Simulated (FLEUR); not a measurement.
# How the functional moves the magnetism of EuO

How far do the magnetic results of EuO hang on the functional?

Program: FLEUR MaX-R8.1. Level of theory: several functionals, all with U = 6.7 eV, J = 0.7 eV on Eu f; all-electron FLAPW, Dirac cores, scalar-relativistic bands. Results are calculated unless marked as measured.

## Step 1: The starting structure

It takes space group Fm-3m (No. 225, cubic). Conventional cell: a = 5.144 Å, b = 5.144 Å, c = 5.144 Å, α = 90.00°, β = 90.00°, γ = 90.00°. Nearest to Eu lie 6 O at 2.57 Å. Nearest to O lie 6 Eu at 2.57 Å. Farther neighbours and most contacts between anions are not listed.

Structure file:

```xyz
2
Lattice="0.0000 2.5720 2.5720 2.5720 0.0000 2.5720 2.5720 2.5720 0.0000" Properties=species:S:1:pos:R:3 pbc="T T T"
Eu    0.0000    0.0000    0.0000
O     2.5720    2.5720    2.5720
```

## Step 2: Set 1 (LDA (VWN)), start ferro +

Each set takes another functional on the same cell and mesh.

inpgen writes inp.xml from crystal.txt; cutoffs, mixing, functional, smearing and local orbitals are then set in the file. The k list default-1 (kpts.xml, not shown) is a Γ-centred 8×8×8 mesh; where the ranks do not divide the number of points, some are split in two of half the weight.

The input, inp.xml:

```
<?xml version="1.0" encoding="UTF-8" standalone="no"?>
<fleurInput fleurInputVersion="0.39">
   <comment>
      EuO
   </comment>
   <calculationSetup>
      <cutoffs Kmax="3.6" Gmax="10.8" GmaxXC="10.8" numbands="0"/>
      <scfLoop itmax="130" minDistance="0.0001" maxIterBroyd="15" imix="Anderson" alpha="0.05" precondParam="0.0" spinf="2.0" sdNocoIR="T"/>
      <coreElectrons ctail="T" frcor="F" kcrel="0" coretail_lmax="0"/>
      <xcFunctional name="vwn" relativisticCorrections="F"/>
      <magnetism jspins="2"/>
      <soc l_soc="F" theta="0.0" phi="0.0" spav="F"/>
      <expertModes spex="0" secvar="F"/>
      <geometryOptimization l_f="F" forcealpha="1.0" forcemix="BFGS" epsdisp="0.00001" epsforce="0.00001"/>
      <ldaU l_linMix="F" mixParam="0.05" spinf="1.0"/>
   </calculationSetup>
   <cell>
      <bzIntegration valenceElectrons="23.0" mode="hist" fermiSmearingEnergy="0.00110248">
         <kPointListSelection listName="default-1"/>
         <xi:include xmlns:xi="http://www.w3.org/2001/XInclude" href="kpts.xml"> </xi:include>
      </bzIntegration>
      <xi:include xmlns:xi="http://www.w3.org/2001/XInclude" href="sym.xml"> </xi:include>
      <bulkLattice scale="1.0">
         <bravaisMatrix>
            <row-1>    0.0000000000000000     4.8602811061649698     4.8602811061649698</row-1>
            <row-2>    4.8602811061649698     0.0000000000000000     4.8602811061649698</row-2>
            <row-3>    4.8602811061649698     4.8602811061649698     0.0000000000000000</row-3>
         </bravaisMatrix>
      </bulkLattice>
   </cell>
   <atomSpecies>
      <species name="Europium (7.000" element="Eu" atomicNumber="63">
         <mtSphere radius="2.8" gridPoints="925" logIncrement="0.014"/>
         <atomicCutoffs lmax="10" lnonsphr="8"/>
         <electronConfig flipSpins="F">
            <coreConfig>(1s1/2) (2s1/2) (2p1/2) (2p3/2) (3s1/2) (3p1/2) (3p3/2) (4s1/2) (3d3/2) (3d5/2) (4p1/2) (4p3/2) (4d3/2) (4d5/2)</coreConfig>
            <valenceConfig>(5s1/2) (5p1/2) (5p3/2) (6s1/2) (4f5/2) (4f7/2)</valenceConfig>
            <stateOccupation state="(4f5/2)" spinUp="3.0" spinDown="0.0"/>
            <stateOccupation state="(4f7/2)" spinUp="4.0" spinDown="0.0"/>
         </electronConfig>
         <energyParameters s="6" p="6" d="5" f="4"/>
         <ldaU l="3" U="6.7" J="0.7" l_amf="F"/>
         <lo type="SCLO" l="0" n="5" eDeriv="0"/>
         <lo type="SCLO" l="1" n="5" eDeriv="0"/>
      </species>
      <species name="Oxygen (O)" element="O" atomicNumber="8">
         <mtSphere radius="1.71" gridPoints="565" logIncrement="0.019"/>
         <atomicCutoffs lmax="6" lnonsphr="4"/>
         <electronConfig flipSpins="F">
            <coreConfig>(1s1/2)</coreConfig>
            <valenceConfig>(2s1/2) (2p1/2) (2p3/2)</valenceConfig>
            <stateOccupation state="(2p1/2)" spinUp="0.666667" spinDown="0.666667"/>
            <stateOccupation state="(2p3/2)" spinUp="1.333333" spinDown="1.333333"/>
         </electronConfig>
         <energyParameters s="2" p="2" d="3" f="4"/>
      </species>
   </atomSpecies>
   <atomGroups>
      <atomGroup species="Europium (7.000">
         <relPos label="                   1">.0000000000 .0000000000 .0000000000</relPos>
         <force calculate="T" relaxXYZ="TTT"/>
      </atomGroup>
      <atomGroup species="Oxygen (O)">
         <relPos label="                   2">1.000/2.000 1.000/2.000 1.000/2.000</relPos>
         <force calculate="T" relaxXYZ="TTT"/>
      </atomGroup>
   </atomGroups>
   <output dos="F" band="F" slice="F">
      <bandDOS minEnergy="-.5*Htr" maxEnergy="0.5*Htr" sigma="0.015" storeEVData="T"/>
      <plotting iplot="0" polar="F">
         <plot TwoD="T" vec1="  1.0  0.0  0.0" vec2="  0.0  1.0  0.0" vec3="  0.0  0.0  1.0" zero="  0.0  0.0  0.0" file="plot"/>
      </plotting>
      <moessbauerParams electricFieldGradient="F" isomerShift="F" coreHyperfine="F" valenceHyperfine="F"/>
   </output>
</fleurInput>
```

The input, crystal.txt:

```
EuO
&input film=F cartesian=F /
0.00000000000  2.57195000000  2.57195000000
2.57195000000  0.00000000000  2.57195000000
2.57195000000  2.57195000000  0.00000000000
1.8897261246
1.0 1.0 1.0

2
63 0.00000000000  0.00000000000  0.00000000000 : 7.000
8 0.50000000000  0.50000000000  0.50000000000

&kpt div1=8 div2=8 div3=8 gamma=T /
```

Started as:

```console
$ OMP_NUM_THREADS=1 inpgen -f crystal.txt > inpgen.log  # inp.xml is then edited as shown
$ OMP_NUM_THREADS=1 mpirun -n 2 fleur_MPI > fleur.log
```

Log:

```text
Welcome to FLEUR        (www.flapw.de)
      MaX-Release 8.1          (www.max-centre.eu)

 ========== k-point set info ==========
 Selected k-point list: default-1
 k-point list type: mesh
 0 x 0 x 0
 Number of k points: 30

 ------------Calculation Setup---------------------------
 Number of MPI-tasks      :            2
 Number of PE/node        :            2
 Number of OMP-threads    :            1
 k-points in parallel     :            2
 pe's per k-point         :            1
 No of k-point loops      :           15
 Eigenvalue solver        :       lapack
 Number of basis functions:          202
 Approximate size of matrices (H+S) per k-point:         0.001 GB
 --------------------------------------------------------
 no density matrix found ... skipping LDA+U
 Reset of history
 Iteration:     1   Distance:      53.67707364 me/bohr^3
 Iteration:     2   Distance:      15.05768098 me/bohr^3
 Iteration:     3   Distance:      12.60800084 me/bohr^3
 Iteration:     4   Distance:      21.16216400 me/bohr^3
 Iteration:     5   Distance:       5.14485545 me/bohr^3
 Iteration:     6   Distance:       5.58941971 me/bohr^3
 Iteration:     7   Distance:       2.72915650 me/bohr^3
 Iteration:     8   Distance:       1.16880954 me/bohr^3
 Iteration:     9   Distance:       0.91802991 me/bohr^3
 Iteration:    10   Distance:       0.18228779 me/bohr^3
 Iteration:    11   Distance:       0.05718643 me/bohr^3
 Iteration:    12   Distance:       0.04247875 me/bohr^3
 Iteration:    13   Distance:       0.02266687 me/bohr^3
 Iteration:    14   Distance:       0.02173513 me/bohr^3
 Iteration:    15   Distance:       0.00521748 me/bohr^3
 Iteration:    16   Distance:       0.00205336 me/bohr^3
 Iteration:    17   Distance:       0.00168122 me/bohr^3
 Iteration:    18   Distance:       0.00070572 me/bohr^3
 Iteration:    19   Distance:       0.00018755 me/bohr^3
 Iteration:    20   Distance:       0.00002230 me/bohr^3

 ********************************************************************
 Run finished successfully
 Stop message:
   all done
 ********************************************************************

--- out.xml (last complete iteration) ---
<iteration numberForCurrentRun="   20" overallNumber="   20">
         [... left out ...]
         <bandgap value="0.1787646402" units="eV"/>
         <sumValenceSingleParticleEnergies value="-1.8392846313" units="Htr"/>
         <FermiEnergy value="0.2999388600" units="Htr"/>
         <valenceDensity>
            <mtCharges spin="1">
               <mtCharge atomType="1" total="11.1192489" s="1.0483229" p="2.9495645" d="0.2350170" f="6.8772180"/>
               <mtCharge atomType="2" total="2.6466940" s="0.8222717" p="1.8196861" d="0.0039658" f="0.0006450"/>
            </mtCharges>
            <mtCharges spin="2">
               <mtCharge atomType="1" total="4.1752246" s="1.0398555" p="2.9170054" d="0.1722633" f="0.0369000"/>
               <mtCharge atomType="2" total="2.7355758" s="0.8282549" p="1.9050938" d="0.0018250" f="0.0003296"/>
            </mtCharges>
            <spinDependentCharge spin="1" total="15.0000000" interstitial="1.2340572" mtSpheres="13.7659428"/>
            <spinDependentCharge spin="2" total="8.0000000" interstitial="1.0891997" mtSpheres="6.9108003"/>
            <totalCharge value="23.0000000000"/>
         </valenceDensity>
         [... left out ...]
         <magneticMomentsInMTSpheres units="muBohr">
            <globalMagMoment atomType="1" vec="0.00000   0.00000   6.94403"/>
            <localMagMoment atomType="1" vec="0.00000   0.00000   6.94403"/>
            <globalMagMoment atomType="2" vec="0.00000   0.00000  -0.08888"/>
            <localMagMoment atomType="2" vec="0.00000   0.00000  -0.08888"/>
         </magneticMomentsInMTSpheres>
         [... left out ...]
         <totalEnergy value="   -10920.0447436162" units="Htr">
            <sumOfEigenvalues value="    -6701.9886907477">
               <coreElectrons value="-6700.1494061164"/>
               <valenceElectrons value="-1.8392846313"/>
            </sumOfEigenvalues>
            <densityCoulombPotentialIntegral value="-18241.6466052627"/>
            <densityEffectivePotentialIntegral value="-18565.9044608776"/>
            <chargeDenXCDenIntegral value="-244.4288731337"/>
            <FockExchangeEnergyValence value="0.0000000000"/>
            <FockExchangeEnergyCore value="0.0000000000"/>
         [... left out ...]
            <dftUCorrection value="-0.7449430510"/>
            <tkbTimesEntropy value="0.0000030951"/>
            <freeEnergy value="-10920.0447467114"/>
            <extrapolationTo0K value="-10920.0447451638"/>
         </totalEnergy>
         [... left out ...]
         <ldaUDensityMatrixConvergence>
            <distance spin="1" distance="0.000001"/>
            <distance spin="2" distance="0.000000"/>
         </ldaUDensityMatrixConvergence>
         <densityConvergence units="me/bohr^3">
            <chargeDensity spin="1" distance="0.0000182767"/>
            <chargeDensity spin="2" distance="0.0000126513"/>
            <overallChargeDensity distance="0.0000223002"/>
            <spinDensity distance="0.0000221559"/>
         </densityConvergence>
      </iteration>
```

Elapsed: 13 s, on 2 MPI ranks of Intel Xeon Platinum 8488C (Sapphire Rapids), shared host; peak memory 0.13 GiB; 25 s of CPU time.

Read from the output:

* free energy: -297149.5554 eV
* program's band gap on this mesh (in a metal only a level spacing): 0.1788 eV
* magnetization: 7 μB
* final state: ferromagnetic, with opposed induced moments
* largest moment: 6.944 μB

After 20 cycles the largest moment stands at 6.94 μB.

## Step 3: Set 1 (LDA (VWN)), start antiferro q=(0,1/2,1/2) +-

The second start gives the energy difference between the two end states, the quantity that is followed from set to set. Its q is in fractions of the primitive cell's reciprocal vectors.

The k list default-1 (kpts.xml, not shown) is a Γ-centred 8×4×8 mesh.

inp.xml: that of step 2 with these lines changed.

```diff
@@ -17,3 +17,3 @@
    <cell>
-      <bzIntegration valenceElectrons="23.0" mode="hist" fermiSmearingEnergy="0.00110248">
+      <bzIntegration valenceElectrons="46.0" mode="hist" fermiSmearingEnergy="0.00110248">
          <kPointListSelection listName="default-1"/>
@@ -25,4 +25,4 @@
             <row-1>    0.0000000000000000     4.8602811061649698     4.8602811061649698</row-1>
-            <row-2>    4.8602811061649698     0.0000000000000000     4.8602811061649698</row-2>
-            <row-3>    4.8602811061649698     4.8602811061649698     0.0000000000000000</row-3>
+            <row-2>    9.7205622123299396     0.0000000000000000     9.7205622123299396</row-2>
+            <row-3>    9.7205622123299396     4.8602811061649698     4.8602811061649698</row-3>
          </bravaisMatrix>
@@ -39,2 +39,16 @@
             <stateOccupation state="(4f7/2)" spinUp="4.0" spinDown="0.0"/>
+         </electronConfig>
+         <energyParameters s="6" p="6" d="5" f="4"/>
+         <ldaU l="3" U="6.7" J="0.7" l_amf="F"/>
+         <lo type="SCLO" l="0" n="5" eDeriv="0"/>
+         <lo type="SCLO" l="1" n="5" eDeriv="0"/>
+      </species>
+      <species name="Europium (-7.000" element="Eu" atomicNumber="63">
+         <mtSphere radius="2.8" gridPoints="925" logIncrement="0.014"/>
+         <atomicCutoffs lmax="10" lnonsphr="8"/>
+         <electronConfig flipSpins="F">
+            <coreConfig>(1s1/2) (2s1/2) (2p1/2) (2p3/2) (3s1/2) (3p1/2) (3p3/2) (4s1/2) (3d3/2) (3d5/2) (4p1/2) (4p3/2) (4d3/2) (4d5/2)</coreConfig>
+            <valenceConfig>(5s1/2) (5p1/2) (5p3/2) (6s1/2) (4f5/2) (4f7/2)</valenceConfig>
+            <stateOccupation state="(4f5/2)" spinUp="0.0" spinDown="3.0"/>
+            <stateOccupation state="(4f7/2)" spinUp="0.0" spinDown="4.0"/>
          </electronConfig>
@@ -62,4 +76,12 @@
       </atomGroup>
+      <atomGroup species="Europium (-7.000">
+         <relPos label="                   2">.0000000000 1.000/2.000 .0000000000</relPos>
+         <force calculate="T" relaxXYZ="TTT"/>
+      </atomGroup>
       <atomGroup species="Oxygen (O)">
-         <relPos label="                   2">1.000/2.000 1.000/2.000 1.000/2.000</relPos>
+         <relPos label="                   3">1.000/2.000 .0000000000 1.000/2.000</relPos>
+         <force calculate="T" relaxXYZ="TTT"/>
+      </atomGroup>
+      <atomGroup species="Oxygen (O)">
+         <relPos label="                   4">1.000/2.000 1.000/2.000 1.000/2.000</relPos>
          <force calculate="T" relaxXYZ="TTT"/>
```

The input, crystal.txt:

```
EuO
&input film=F cartesian=F /
0.00000000000  2.57195000000  2.57195000000
5.14390000000  0.00000000000  5.14390000000
5.14390000000  2.57195000000  2.57195000000
1.8897261246
1.0 1.0 1.0

4
63 0.00000000000  0.00000000000  0.00000000000 : 7.000
63 0.00000000000  0.50000000000  0.00000000000 : -7.000
8 0.50000000000  0.00000000000  0.50000000000
8 0.50000000000  0.50000000000  0.50000000000

&kpt div1=8 div2=4 div3=8 gamma=T /
```

Log:

```text
[banner, memory and clock lines left out]
Welcome to FLEUR        (www.flapw.de)
      MaX-Release 8.1          (www.max-centre.eu)

 ========== k-point set info ==========
 Selected k-point list: default-1
 k-point list type: mesh
 8 x 4 x 8
 Number of k points: 78

 [... set-up left out ...]
 no density matrix found ... skipping LDA+U
 Reset of history
 Iteration:     1   Distance:      55.91893079 me/bohr^3
 Iteration:     2   Distance:      19.41487039 me/bohr^3
 Iteration:     3   Distance:      14.41060326 me/bohr^3
 Iteration:     4   Distance:      10.95460672 me/bohr^3
 Iteration:     5   Distance:      12.23824916 me/bohr^3
 Iteration:     6   Distance:      12.94777541 me/bohr^3
 Iteration:     7   Distance:       6.76879057 me/bohr^3
 Iteration:     8   Distance:       3.19161258 me/bohr^3
[... lines left out ...]
 Iteration:    17   Distance:       0.01031968 me/bohr^3
 Iteration:    18   Distance:       0.00674077 me/bohr^3
 Iteration:    19   Distance:       0.00199145 me/bohr^3
 Iteration:    20   Distance:       0.00088013 me/bohr^3
 Iteration:    21   Distance:       0.00067882 me/bohr^3
 Iteration:    22   Distance:       0.00005689 me/bohr^3

 ********************************************************************
 Run finished successfully
 Stop message:
   all done
 ********************************************************************

--- out.xml (last complete iteration) ---
<iteration numberForCurrentRun="   22" overallNumber="   22">
         [... left out ...]
         <bandgap value="0.5844534581" units="eV"/>
         <sumValenceSingleParticleEnergies value="-3.6350756948" units="Htr"/>
         <FermiEnergy value="0.2932090457" units="Htr"/>
         [... left out ...]
         <magneticMomentsInMTSpheres units="muBohr">
            <globalMagMoment atomType="1" vec="0.00000   0.00000   6.91193"/>
            <globalMagMoment atomType="2" vec="0.00000   0.00000  -6.91193"/>
            <globalMagMoment atomType="3" vec="0.00000   0.00000   0.02989"/>
            <globalMagMoment atomType="4" vec="0.00000   0.00000  -0.02989"/>
         </magneticMomentsInMTSpheres>
         [... left out ...]
         <totalEnergy value="   -21840.0878732002" units="Htr">
            <sumOfEigenvalues value="   -13403.6928210962">
               <coreElectrons value="-13400.0577454014"/>
               <valenceElectrons value="-3.6350756948"/>
            </sumOfEigenvalues>
         [... left out ...]
            <freeEnergy value="-21840.0878732002"/>
            <extrapolationTo0K value="-21840.0878732002"/>
         </totalEnergy>
         [... left out ...]
         <ldaUDensityMatrixConvergence>
            <distance spin="1" distance="0.000002"/>
            <distance spin="2" distance="0.000002"/>
         </ldaUDensityMatrixConvergence>
         <densityConvergence units="me/bohr^3">
            <chargeDensity spin="1" distance="0.0000381732"/>
            <chargeDensity spin="2" distance="0.0000381734"/>
            <overallChargeDensity distance="0.0000568889"/>
            <spinDensity distance="0.0000509161"/>
         </densityConvergence>
      </iteration>
```

Run time: 2.1 min. Hardware: 2 MPI ranks; peak memory 0.26 GiB.

Spin moment in the muffin-tin sphere by atom:

```tsv
atom	spin moment in the muffin-tin sphere (μB)
Eu1	6.91
Eu2	-6.91
O3	0.03
O4	-0.03
```

Read from the output:

```yaml
free_energy: -594299.0668 eV
program_s_band_gap_on_this_mesh_in_a_metal_only_a_level_spacing: 0.5845 eV
magnetization: 0 μB
final_state: antiferromagnetic
```

This start lies +22.0 meV a seeded atom from the first; its largest moment is 6.91 μB.

(Continued in part 2 of 4.)

[Logs and program files are shortened in this print: banners, set-up blocks, solver, clock and traceback lines can be left out without a mark of their own.]

[Logs are printed without paths, hosts, clocks, repeated set-up lines and the standing remarks that a program may print on its own settings, such as how far it seeks lower states.]

[Hosts, paths, dates, database ids (printed as entryN), source tags and the programs' standing remarks are cut or masked in the printed files.]

[Where a cell is said to come from a database of computed structures, the database is the Materials Project.]
